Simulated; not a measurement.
## Collinear magnetic orders of FeNi

Wanted: the moments of FeNi and the energy of each order that was tried.

Calculated with an electronic-structure code; r²SCAN; plane-wave spin-polarised DFT, collinear, default PAW files, self-consistent single point.

### Step 1. The starting structure

It takes space group Cmmm (No. 65, orthorhombic). Conventional cell: a = 2.874 Å, b = 3.963 Å, c = 3.949 Å, α = 90.00°, β = 90.00°, γ = 90.00°. Nearest to Fe lie 4 Ni at 2.44 Å and 4 Fe at 2.45 Å. Nearest to Ni lie 4 Fe at 2.44 Å and 4 Ni at 2.45 Å. Farther neighbours are not listed.

Coordinates:

```cif
data_structure
_symmetry_space_group_name_H-M 'P 1'
_symmetry_Int_Tables_number 1
_cell_length_a 2.4476
_cell_length_b 2.4476
_cell_length_c 3.9493
_cell_angle_alpha 90.000
_cell_angle_beta 90.000
_cell_angle_gamma 108.094
_cell_volume 22.49
loop_
_atom_site_label
_atom_site_type_symbol
_atom_site_fract_x
_atom_site_fract_y
_atom_site_fract_z
_atom_site_occupancy
Fe1 Fe 0.00000 0.00000 0.00000 1
Ni2 Ni 0.50000 0.50000 0.50000 1
```

### Step 2. Run 1 (ferro ++)

The first start has every moment pointing the same way.

Input file input.yaml:

```yaml
crystal:
  lattice:
    - [1.437016, -1.981312, 0.0]
    - [1.437016, 1.981312, 0.0]
    - [0.0, 0.0, 3.949288]
  atoms:
    - { symbol: Fe, position: [0.0, 0.0, 0.0], spin: 2.8 }
    - { symbol: Ni, position: [0.5, 0.5, 0.5], spin: 1.0 }
magnetization:
  spin_polarized: true
kpoints:
  mp_grid: { grid: [16, 16, 10] }
hamiltonian:
  xc: r2scan
scf:
  occupations: { method: fermi_dirac, width: 0.1 }
  lower_state_search: "off"
checkpoint:
  write: ground.run
  compress: false
  write_wavefunctions: false
  write_every: 100000
```

Run with:

```bash
> dft run input.yaml --threads 2 --pin off --max-ram 5120MiB --backend cpu --events-out ev --progress --plain --runs-dir out
```

Numbers of over 12 decimals in the logs are rounded to 6 here.

Log:

```text
Engine: dft, aarch64-unknown-linux-gnu
Pseudopotentials: kind: paw
Pseudopotential: Fe, paw, valence charge 16, recommended cutoff 500 eV (meta_gga), Fe.paw
Pseudopotential: Ni, paw, valence charge 18, recommended cutoff 500 eV (meta_gga), Ni.paw
Functional definition: r2SCAN
  parameter k0 = 0.174
  parameter k1 = 0.065
  parameter a1 = 4.9479
  exchange = r2scan_x(k0 = k0, k1 = k1, a1 = a1)
  correlation = r2scan_c
Crystal: 2 atoms, lattice volume = 22.489 Å³
Basis set: ecut = 500 eV, 585 PW (Γ), exchange–correlation on 72×72×120 points (64 copies of the dense FFT grid, shifted against one another)
Bands: 23, of which v1, the nominal top of the filled ones, is band 17 counted from 1 (16 counted from 0)
Symmetry: 8 space group operations
Space group: Cmmm (ITA 65), of the structure as read, at distance tolerance 2.8e-5 Å
Magnetic group: BNS 65.481 (UNI 579), of the structure as read, at distance tolerance 2.8e-5 Å
k-points: 438 of 2560
Non-local potential: Fe, projectors of the file, l = 0: 3, l = 1: 2, l = 2: 3, l = 3: 1
Non-local potential: Ni, projectors of the file, l = 0: 3, l = 1: 2, l = 2: 3, l = 3: 1
PAW form: soft (Blöchl's): semilocal exchange-correlation on the pseudo side does not see the compensation charge
PAW frozen core: Fe, regenerated for the run's functional (the file was generated under x = pbe(κ = 0.804, μ = 0.219515), c = pbe(β = 0.066725))
PAW frozen core: Ni, regenerated for the run's functional (the file was generated under x = pbe(κ = 0.804, μ = 0.219515), c = pbe(β = 0.066725))
PAW one-centre angular grid: Fe, 590 points (default); XC on 160 Gauss nodes
PAW one-centre angular grid: Ni, 590 points (default); XC on 160 Gauss nodes
Initial density: superposition of atomic densities (chi_scale 0.1, normalization cell)
Starting moments: Σ|m| = 3.8 μB on 2 of 2 sites
Initial wavefunctions: pseudopotential atomic-orbital guess
Functional: x = r2scan, c = r2scan; τ floored in thin density (d = 2e-4 eV/Å³)
SCF iter   1: F=-10328.199358 eV  HF=-10330.723387 eV  |F-HF|=2.52e0  |Δ(HF+E_count)|=         —  Δρ=1.13e-1 (↑2.68e-2 ↓1.13e-1)  dr2=3.60e0  dr2_τ=2.88e-2  dr2_m=4.76e-1  M=3.506 μB ∫|m|=3.590 μB  β_m=0.30  ethr=3.10e-3  ⟨swp⟩=5.5  Hψ=79824  notcnv=0
preconditioner: auto → none  [metal: Δε(μ)=0.001 eV  Ē_g=9.901 eV  σ=0.100 eV  W_gap=0.00  n_scr=6 (ndim 8)  ℏωp=33.2 eV  f_vac=0.000  D(μ)=1.69/eV (n_scr^D=22)  sad-step TF]
SCF iter   2: F=-10329.072209 eV  HF=-10331.034015 eV  |F-HF|=1.96e0  |Δ(HF+E_count)|=   3.11e-1  Δρ=7.35e-2 (↑4.15e-2 ↓7.35e-2)  dr2=2.01e0  dr2_τ=6.21e-3  dr2_m=1.84e-1  M=3.574 μB ∫|m|=3.708 μB  β_m=1.00  ethr=3.10e-3  ⟨swp⟩=3.7  Hψ=48180  notcnv=0  defer=179  κ⁻¹=1.0e0(r=1)
SCF iter   3: F=-10331.086118 eV  HF=-10330.997560 eV  |F-HF|=8.86e-2  |Δ(HF+E_count)|=   3.65e-2  Δρ=4.62e-2 (↑1.87e-2 ↓4.62e-2)  dr2=2.19e-1  dr2_τ=2.85e-3  dr2_m=1.91e-1  M=3.485 μB ∫|m|=3.809 μB  β_m=0.30  ethr=3.10e-3  ⟨swp⟩=3.5  Hψ=40090  notcnv=0  defer=175  κ⁻¹=2.2e-3(r=2)
SCF iter   4: F=-10331.138617 eV  HF=-10331.110361 eV  |F-HF|=2.83e-2  |Δ(HF+E_count)|=   1.13e-1  Δρ=3.49e-2 (↑1.32e-2 ↓3.49e-2)  dr2=1.44e-1  dr2_τ=1.76e-3  dr2_m=1.05e-1  M=3.502 μB ∫|m|=3.846 μB  β_m=0.30  ethr=6.45e-4  ⟨swp⟩=2.1  Hψ=33900  notcnv=0  defer=164  κ⁻¹=1.2e-4(r=3)
SCF iter   5: F=-10331.234325 eV  HF=-10331.172096 eV  |F-HF|=6.22e-2  |Δ(HF+E_count)|=   6.17e-2  Δρ=1.59e-2 (↑1.59e-2 ↓1.01e-2)  dr2=9.11e-3  dr2_τ=4.85e-4  dr2_m=3.28e-2  M=3.518 μB ∫|m|=3.888 μB  β_m=0.30  ethr=4.22e-4  ⟨swp⟩=2.4  Hψ=29154  notcnv=0  defer=163  κ⁻¹=1.7e-5(r=4)
SCF iter   6: F=-10331.244468 eV  HF=-10331.208060 eV  |F-HF|=3.64e-2  |Δ(HF+E_count)|=   3.60e-2  Δρ=1.21e-2 (↑1.05e-2 ↓1.21e-2)  dr2=2.07e-3  dr2_τ=3.77e-4  dr2_m=2.55e-2  M=3.526 μB ∫|m|=3.913 μB  β_m=1.20  ethr=2.68e-5  ⟨swp⟩=2.1  Hψ=43092  notcnv=0  defer=158
Mixer restart at iter 6: flushing history
spin-set hold released at iteration 6 (site moments contracting): the magnetisation degrees of freedom join the quasi-Newton model from the next iteration; the mixer history was flushed
SCF iter   7: F=-10331.241017 eV  HF=-10331.207309 eV  |F-HF|=3.37e-2  |Δ(HF+E_count)|=   7.51e-4  Δρ=7.70e-3 (↑2.02e-3 ↓7.70e-3)  dr2=1.11e-2  dr2_τ=5.43e-5  dr2_m=3.12e-3  M=3.530 μB ∫|m|=3.969 μB  β_m=1.20  ethr=6.09e-6  ⟨swp⟩=2.0  Hψ=43097  notcnv=0  defer=158  κ⁻¹=1.0e0(r=1)
SCF iter   8: F=-10331.222880 eV  HF=-10331.222151 eV  |F-HF|=7.29e-4  |Δ(HF+E_count)|=   1.48e-2  Δρ=9.44e-3 (↑2.76e-3 ↓9.44e-3)  dr2=3.22e-2  dr2_τ=7.83e-5  dr2_m=2.61e-3  M=3.528 μB ∫|m|=3.973 μB  β_m=1.20  ethr=6.09e-6  ⟨swp⟩=2.2  Hψ=44932  notcnv=0  defer=155  κ⁻¹=1.1e-1(r=2)
SCF iter   9: F=-10331.251728 eV  HF=-10331.229843 eV  |F-HF|=2.19e-2  |Δ(HF+E_count)|=   7.69e-3  Δρ=2.00e-3 (↑1.62e-3 ↓2.00e-3)  dr2=8.02e-4  dr2_τ=1.02e-5  dr2_m=1.66e-4  M=3.535 μB ∫|m|=3.988 μB  β_m=1.20  ethr=6.09e-6  ⟨swp⟩=2.1  Hψ=37450  notcnv=0  defer=156  κ⁻¹=1.0e-3(r=3)
SCF iter  10: F=-10331.253390 eV  HF=-10331.245211 eV  |F-HF|=8.18e-3  |Δ(HF+E_count)|=   1.54e-2  Δρ=1.12e-3 (↑9.32e-4 ↓1.12e-3)  dr2=2.03e-4  dr2_τ=5.27e-6  dr2_m=3.80e-5  M=3.545 μB ∫|m|=4.006 μB  β_m=1.20  ethr=2.36e-6  ⟨swp⟩=2.1  Hψ=38885  notcnv=0  defer=156  κ⁻¹=1.9e-4(r=4)
SCF iter  11: F=-10331.254225 eV  HF=-10331.254126 eV  |F-HF|=9.85e-5  |Δ(HF+E_count)|=   8.91e-3  Δρ=4.88e-4 (↑2.57e-4 ↓4.88e-4)  dr2=4.89e-5  dr2_τ=3.60e-7  dr2_m=5.89e-6  M=3.561 μB ∫|m|=4.032 μB  β_m=1.20  ethr=5.97e-7  ⟨swp⟩=2.1  Hψ=40222  notcnv=0  defer=156  κ⁻¹=3.4e-5(r=5)
SCF iter  12: F=-10331.254260 eV  HF=-10331.254171 eV  |F-HF|=8.88e-5  |Δ(HF+E_count)|=   4.45e-5  Δρ=3.71e-4 (↑1.46e-4 ↓3.71e-4)  dr2=2.83e-5  dr2_τ=1.68e-7  dr2_m=4.60e-6  M=3.564 μB ∫|m|=4.036 μB  β_m=1.20  ethr=1.44e-7  ⟨swp⟩=2.0  Hψ=34528  notcnv=0  defer=155  κ⁻¹=8.2e-6(r=6)
SCF iter  13: F=-10331.254287 eV  HF=-10331.254252 eV  |F-HF|=3.44e-5  |Δ(HF+E_count)|=   8.16e-5  Δρ=1.17e-4 (↑7.56e-5 ↓1.17e-4)  dr2=2.09e-6  dr2_τ=2.51e-8  dr2_m=3.60e-7  M=3.565 μB ∫|m|=4.038 μB  β_m=1.20  ethr=8.32e-8  ⟨swp⟩=2.1  Hψ=32611  notcnv=0  defer=155  κ⁻¹=1.9e-6(r=7)
SCF iter  14: F=-10331.254290 eV  HF=-10331.254286 eV  |F-HF|=4.66e-6  |Δ(HF+E_count)|=   3.32e-5  Δρ=6.47e-5 (↑5.70e-5 ↓6.47e-5)  dr2=1.31e-6  dr2_τ=1.22e-8  dr2_m=1.71e-8  M=3.565 μB ∫|m|=4.038 μB  β_m=1.20  ethr=6.15e-9  ⟨swp⟩=2.2  Hψ=35050  notcnv=0  defer=155  κ⁻¹=6.4e-7(r=8)
SCF iter  15: F=-10331.254292 eV  HF=-10331.254291 eV  |F-HF|=3.83e-7  |Δ(HF+E_count)|=   5.89e-6  Δρ=2.08e-5 (↑2.08e-5 ↓2.05e-5)  dr2=1.93e-7  dr2_τ=2.49e-9  dr2_m=3.40e-9  M=3.565 μB ∫|m|=4.039 μB  β_m=1.20  ethr=3.84e-9  ⟨swp⟩=2.0  Hψ=34883  notcnv=0  defer=155  κ⁻¹=2.2e-7(r=8)
SCF iter  16: F=-10331.254292 eV  HF=-10331.254292 eV  |F-HF|=2.80e-7  |Δ(HF+E_count)|=   2.80e-7  Δρ=1.06e-5 (↑7.31e-6 ↓1.06e-5)  dr2=1.62e-8  dr2_τ=2.81e-10  dr2_m=3.44e-9  M=3.565 μB ∫|m|=4.039 μB  β_m=1.20  ethr=2.94e-10  ⟨swp⟩=3.1  Hψ=52397  notcnv=0  κ⁻¹=1.4e-7(r=8)
SCF iter  17: F=-10331.254292 eV  HF=-10331.254292 eV  |F-HF|=7.01e-8  |Δ(HF+E_count)|=   2.40e-7  Δρ=7.89e-6 (↑4.05e-6 ↓7.89e-6)  dr2=1.11e-8  dr2_τ=1.04e-10  dr2_m=1.80e-9  M=3.565 μB ∫|m|=4.039 μB  β_m=1.20  ethr=4.76e-11  ⟨swp⟩=3.3  Hψ=54370  notcnv=0  κ⁻¹=4.0e-6(r=8)
SCF iter  18: F=-10331.254292 eV  HF=-10331.254292 eV  |F-HF|=6.81e-9  |Δ(HF+E_count)|=   7.59e-8  Δρ=5.24e-6 (↑2.45e-6 ↓5.24e-6)  dr2=8.69e-9  dr2_τ=3.18e-11  dr2_m=5.38e-10  M=3.565 μB ∫|m|=4.039 μB  ethr=3.27e-11  ⟨swp⟩=3.7  Hψ=55446  notcnv=0
SCF 1 converged in 18 iterations: F = -10331.254292 eV  dr2 = 8.69e-9
  greatest PAW one-centre occupation: 1.005 electrons in one spin orbital (limit 2), on the Fe atom at site 0 (counted from 0), in its partial waves of l = 1
this state was not tested for a lower state beside it, because the mixer in use, unlike msr1, does not test its closes by its own steps (another_mixer; see scf.mixing.algorithm and scf.lower_state_search)
SCF converged after 18 iterations
Magnetization: 3.5652 μB (18.7826 up, 15.2174 down)
Absolute magnetization: 4.0394 μB (∫|ρ↑−ρ↓|, with the PAW one-centre terms)
Spin contamination: 0.1439 ħ² per cell (⟨S²⟩ above its minimum at these occupations)
Per-site moments (μB) at R_I (Å): [(2.940158, 1.007398), (0.805453, 1.007398)]
Free energy (F): -10331.254292 eV
Harris-Foulkes:  -10331.254292 eV  (|F-HF|=6.81e-9)
Internal energy: -10331.200854 eV  (E = F + TS)
E sigma→0 (E₀):  -10331.227573 eV
Entropy (-TS):   -0.053438 eV (-26.719 meV/atom)
Fermi energy:    18.346657 eV
--- Per-component energies (eV) ---
  E_band       = -551.023306
  E_kinetic    = 630.091469
  E_local      = -5573.803200  (includes V_loc(G=0)·N_el)
  E_nonlocal   = 863.878527
  E_hartree    = 2337.494815
  E_xc         = -191.651418
  E_vxc        = -284.660030  (∫ρ·V_xc dr)
  E_paw        = -3023.518448  (= ΣΔE_a)
  E_vpaw       = -882.352193  (= ΣTr[D̂ρ^β])
  E_aug_tail   = 0.000506  (compensation charges beyond the density's cutoff)
  E_vtau       = 20.830249  (kinetic-family band-sum trace: ∫τ·v_τ [+ j·A + Jᵃ·Aᵃ] dr)
  E_ewald      = -5373.103561
  E_core_change = -0.589544  (= ΣΔE_core)
  E_smearing   = -0.053438  (= −TS)
  E_closure    = 0.000000  (closes the sum)
  Σ components = -10331.254292   (vs F -10331.254292, Δ=0.00e0)
```

It took 53 s on 2 threads of Arm Neoverse V1, shared host; peak memory 0.67 GiB.

In the SCF lines HF is the Harris–Foulkes energy and dr2 the Hartree energy of the density residual, in eV; the loop may stop once dr2 is under the threshold and the program's other checks hold. Hψ counts applications of the Hamiltonian.

Site moment by atom:

```tsv
atom	site moment (μB)
Fe1	2.94
Ni2	0.81
```

The run ends ferromagnetic, with moments up to 2.94 μB.

### Step 3. Order 2, typed as antiferro q=(0,0,1/2) +−+−

Wavevectors q are in fractions of the reciprocal vectors of the first cell as typed.

Now an order with opposed moments, at the same cutoff and smearing.

The cell is doubled to 4 atoms to hold this order.

input.yaml, the sections that differ from step 2:

```yaml
crystal:
  lattice:
    - [1.437016, -1.981312, 0.0]
    - [1.437016, 1.981312, 0.0]
    - [0.0, 0.0, 7.898576]
  atoms:
    - { symbol: Fe, position: [0.0, 0.0, 0.0], spin: 2.8 }
    - { symbol: Fe, position: [0.0, 0.0, 0.5], spin: -2.8 }
    - { symbol: Ni, position: [0.5, 0.5, 0.25], spin: 1.0 }
    - { symbol: Ni, position: [0.5, 0.5, 0.75], spin: -1.0 }
kpoints:
  mp_grid: { grid: [16, 16, 5] }
# magnetization, hamiltonian, scf, checkpoint: as in step 2
```

Log:

```text
[...]
Crystal: 4 atoms, lattice volume = 44.977 Å³
Basis set: ecut = 500 eV, 1155 PW (Γ), exchange–correlation on 72×72×240 points (64 copies of the dense FFT grid, shifted against one another)
Bands: 46, of which v1, the nominal top of the filled ones, is band 34 counted from 1 (33 counted from 0)
Symmetry: 4 space group operations
[...]
k-points: 219 of 1280 (time reversal used)
[...]
Starting moments: Σ|m| = 7.6 μB on 4 of 4 sites
Starting magnetic order: antiferromagnet; a translation exchanges its spin sublattices: spin-degenerate at every k-point
[...]
SCF iter   1: F=-20654.774651 eV  HF=-20661.236592 eV  |F-HF|=6.46e0  |Δ(HF+E_count)|=         —  Δρ=9.68e-2 (↑9.68e-2 ↓9.68e-2)  dr2=8.75e0  dr2_τ=6.57e-2  dr2_m=1.70e0  M=0.000 μB ∫|m|=6.792 μB  β_m=0.30  ethr=3.10e-3  ⟨swp⟩=5.8  Hψ=36023  notcnv=0  defer=64
[...]
spin=Collinear: Kerker preconditioning applied to the charge; magnetization (m = ρ↑ − ρ↓) channel mixes plain (no charge-response kernel on spin).
SCF iter   2: F=-20656.520636 eV  HF=-20661.809760 eV  |F-HF|=5.29e0  |Δ(HF+E_count)|=   5.73e-1  Δρ=6.09e-2 (↑6.09e-2 ↓6.09e-2)  dr2=5.18e0  dr2_τ=1.34e-2  dr2_m=1.04e-1  M=0.000 μB ∫|m|=6.820 μB  β_m=0.30  ethr=3.10e-3  ⟨swp⟩=3.1  Hψ=19742  notcnv=0  defer=552  κ⁻¹=1.0e0(r=1)
[...]
SCF iter  23: F=-20662.113245 eV  HF=-20662.113245 eV  |F-HF|=1.59e-8  |Δ(HF+E_count)|=   8.28e-7  Δρ=6.87e-6 (↑6.87e-6 ↓6.87e-6)  dr2=4.83e-8  dr2_τ=2.56e-10  dr2_m=5.77e-9  M=0.000 μB ∫|m|=6.306 μB  ethr=1.06e-10  ⟨swp⟩=4.2  Hψ=33814  notcnv=0
SCF 1 converged in 23 iterations: F = -20662.113245 eV  dr2 = 4.83e-8
[...]
SCF converged after 23 iterations
Magnetization: 0.0000 μB (34.0000 up, 34.0000 down)
Absolute magnetization: 6.3325 μB (∫|ρ↑−ρ↓|, with the PAW one-centre terms)
[...]
Per-site moments (μB) at R_I (Å): [(2.924772, 1.007398), (-2.924772, 1.007398), (6.984717957176437e-5, 1.007398), (-6.984717957181431e-5, 1.007398)]
Free energy (F): -20662.113245 eV
[...]
Internal energy: -20661.986191 eV  (E = F + TS)
E sigma→0 (E₀):  -20662.049718 eV
Entropy (-TS):   -0.127054 eV (-31.764 meV/atom)
Fermi energy:    18.259127 eV
[...]
```

Elapsed: 1.9 min, on 2 threads; peak memory 0.89 GiB.

Site moment by atom:

```tsv
atom	site moment (μB)
Fe1	2.92
Fe2	-2.92
Ni3	0.00
Ni4	0.00
```

The run ends antiferromagnetic, with moments up to 2.92 μB; some typed moments fell under 0.15 μB, 98.8 meV an atom above the first run in free energy.

### Step 4. Start 3: antiferro q=(0,1/2,0) +−+−

The density is converged from the given moments; the state reached depends on that start.

The cell is doubled to 4 atoms to hold this order.

This run holds the same structure in another cell (b 2.448 → 4.895 Å, c 7.899 → 3.949 Å).

input.yaml, the sections that differ from step 3:

```yaml
crystal:
  lattice:
    - [1.437016, -1.981312, 0.0]
    - [2.874032, 3.962624, 0.0]
    - [0.0, 0.0, 3.949288]
  atoms:
    - { symbol: Fe, position: [0.0, 0.0, 0.0], spin: 2.8 }
    - { symbol: Fe, position: [0.0, 0.5, 0.0], spin: -2.8 }
    - { symbol: Ni, position: [0.5, 0.25, 0.5], spin: 1.0 }
    - { symbol: Ni, position: [0.5, 0.75, 0.5], spin: -1.0 }
kpoints:
  mp_grid: { grid: [16, 8, 10] }
# magnetization, hamiltonian, scf, checkpoint: as in step 3
```

Log:

```text
[...]
Crystal: 4 atoms, lattice volume = 44.977 Å³
Basis set: ecut = 500 eV, 1163 PW (Γ), exchange–correlation on 72×144×120 points (64 copies of the dense FFT grid, shifted against one another)
Bands: 46, of which v1, the nominal top of the filled ones, is band 34 counted from 1 (33 counted from 0)
Symmetry: 2 space group operations
[...]
Absolute magnetization: 6.1971 μB (∫|ρ↑−ρ↓|, with the PAW one-centre terms)
[...]
Per-site moments (μB) at R_I (Å): [(2.874140, 1.007398), (-2.874140, 1.007398), (1.1243979924150617e-5, 1.007398), (-1.1243979924144455e-5, 1.007398)]
Free energy (F): -20661.778276 eV
[...]
Internal energy: -20661.636075 eV  (E = F + TS)
E sigma→0 (E₀):  -20661.707176 eV
Entropy (-TS):   -0.142201 eV (-35.550 meV/atom)
Fermi energy:    18.302508 eV
[...]
[key lines of the parts left out:]
SCF converged after 23 iterations
Magnetization: 0.0000 μB (34.0000 up, 34.0000 down)
```

Run time: 3.2 min. Hardware: 2 threads; peak memory 1.3 GiB; 6.3 min of CPU time.

Site moment by atom:

```tsv
atom	site moment (μB)
Fe1	2.87
Fe2	-2.87
Ni3	0.00
Ni4	0.00
```

The run ends antiferromagnetic, with moments up to 2.87 μB; some typed moments fell under 0.15 μB, 183 meV an atom above the first run in free energy.

### Step 5. Order 4, typed as antiferro q=(1/2,1/2,0) +−+−

A self-consistent run from these starting moments shows which magnetic state they lead to.

This order needs a doubled cell of 4 atoms.

This run holds the same structure in another cell (a 2.448 → 4.895 Å, b 4.895 → 2.874 Å, γ 108.1 → 54.0°).

input.yaml, the sections that differ from step 4:

```yaml
crystal:
  lattice:
    - [2.874032, -3.962624, 0.0]
    - [2.874032, 0.0, 0.0]
    - [0.0, 0.0, 3.949288]
  atoms:
    - { symbol: Fe, position: [0.0, 0.0, 0.0], spin: 2.8 }
    - { symbol: Fe, position: [0.5, 0.0, 0.0], spin: -2.8 }
    - { symbol: Ni, position: [0.0, 0.5, 0.5], spin: 1.0 }
    - { symbol: Ni, position: [0.5, 0.5, 0.5], spin: -1.0 }
kpoints:
  mp_grid: { grid: [8, 16, 10] }
# magnetization, hamiltonian, scf, checkpoint: as in step 4
```

Log:

```text
[...]
Crystal: 4 atoms, lattice volume = 44.977 Å³
Basis set: ecut = 500 eV, 1135 PW (Γ), exchange–correlation on 144×96×120 points (64 copies of the dense FFT grid, shifted against one another)
Bands: 46, of which v1, the nominal top of the filled ones, is band 34 counted from 1 (33 counted from 0)
Symmetry: 8 space group operations
[...]
k-points: 246 of 1280
[...]
Absolute magnetization: 6.9370 μB (∫|ρ↑−ρ↓|, with the PAW one-centre terms)
[...]
Per-site moments (μB) at R_I (Å): [(2.723497, 1.007398), (-2.723497, 1.007398), (0.588488, 1.007398), (-0.588488, 1.007398)]
Free energy (F): -20661.497324 eV
[...]
Internal energy: -20661.355068 eV  (E = F + TS)
E sigma→0 (E₀):  -20661.426196 eV
Entropy (-TS):   -0.142256 eV (-35.564 meV/atom)
Fermi energy:    18.413732 eV
[...]
[key lines of the parts left out:]
SCF converged after 23 iterations
Magnetization: 0.0000 μB (34.0000 up, 34.0000 down)
```

Elapsed: 70 s, on 2 threads; peak memory 1 GiB; 2.3 min of CPU time.

The run ends antiferromagnetic, with moments up to 2.72 μB, 253 meV an atom above the first run in free energy.

### Step 6. The states side by side

Lowest of the starts tried; no proof of the ground state; «order kept» is no where a typed moment turned over or fell under 0.15 μB. Ranking, by row:

```tsv
typed order	final state	order kept	energy over the lowest (meV an atom)	energy (meV a magnetic atom)	largest moment (μB)	net moment (μB a cell)	atoms
ferro ++	ferromagnetic	yes	0	0	2.94	3.565	2
antiferro q=(0,0,1/2) +-+-	antiferromagnetic	no	98.83	98.83	2.925	0	4
antiferro q=(0,1/2,0) +-+-	antiferromagnetic	no	182.6	182.6	2.874	0	4
antiferro q=(1/2,1/2,0) +-+-	antiferromagnetic	yes	252.8	252.8	2.724	0	4
```

### Step 7. Summary of results

```
lowest state found                : ferromagnetic (typed ferro ++)
largest site moment in that state : 2.94 μB
net moment a cell in that state   : 3.57 μB
next state                        : antiferromagnetic, 98.8 meV a magnetic atom higher
```

In words: Of the runs that finished, the ferromagnetic state from the start «ferro ++» lies lowest, with moments up to 2.94 μB, 99 meV a magnetic atom below the next, an antiferromagnetic state. 2 of 4 starts lost or turned typed moments, so their energies belong to the state reached, not the one typed.

What this leaves open: Only free energies at a smearing of 0.1 eV are compared; with states at the Fermi level the differences shift at zero width. Only the starts of this study were tried, which is no proof of the ground state: further patterns and wavevectors are not in the ranking. The cell is a computed entry of a database, at its computed volume; whether it is the phase that this substance takes at low temperature was not checked, so the results belong to this structure alone. The program's own search for lower states was off in the run that this rests on.

[Logs and program files are shortened in this print: banners, set-up blocks, solver, clock and traceback lines can be left out without a mark of their own.]

[Logs are printed without paths, hosts, clocks, repeated set-up lines and the standing remarks that a program may print on its own settings, such as how far it seeks lower states.]

[Hosts, paths, dates, database ids (printed as entryN), source tags and the programs' standing remarks are cut or masked in the printed files.]

[Where a cell is said to come from a database of computed structures, the database is the Materials Project.]
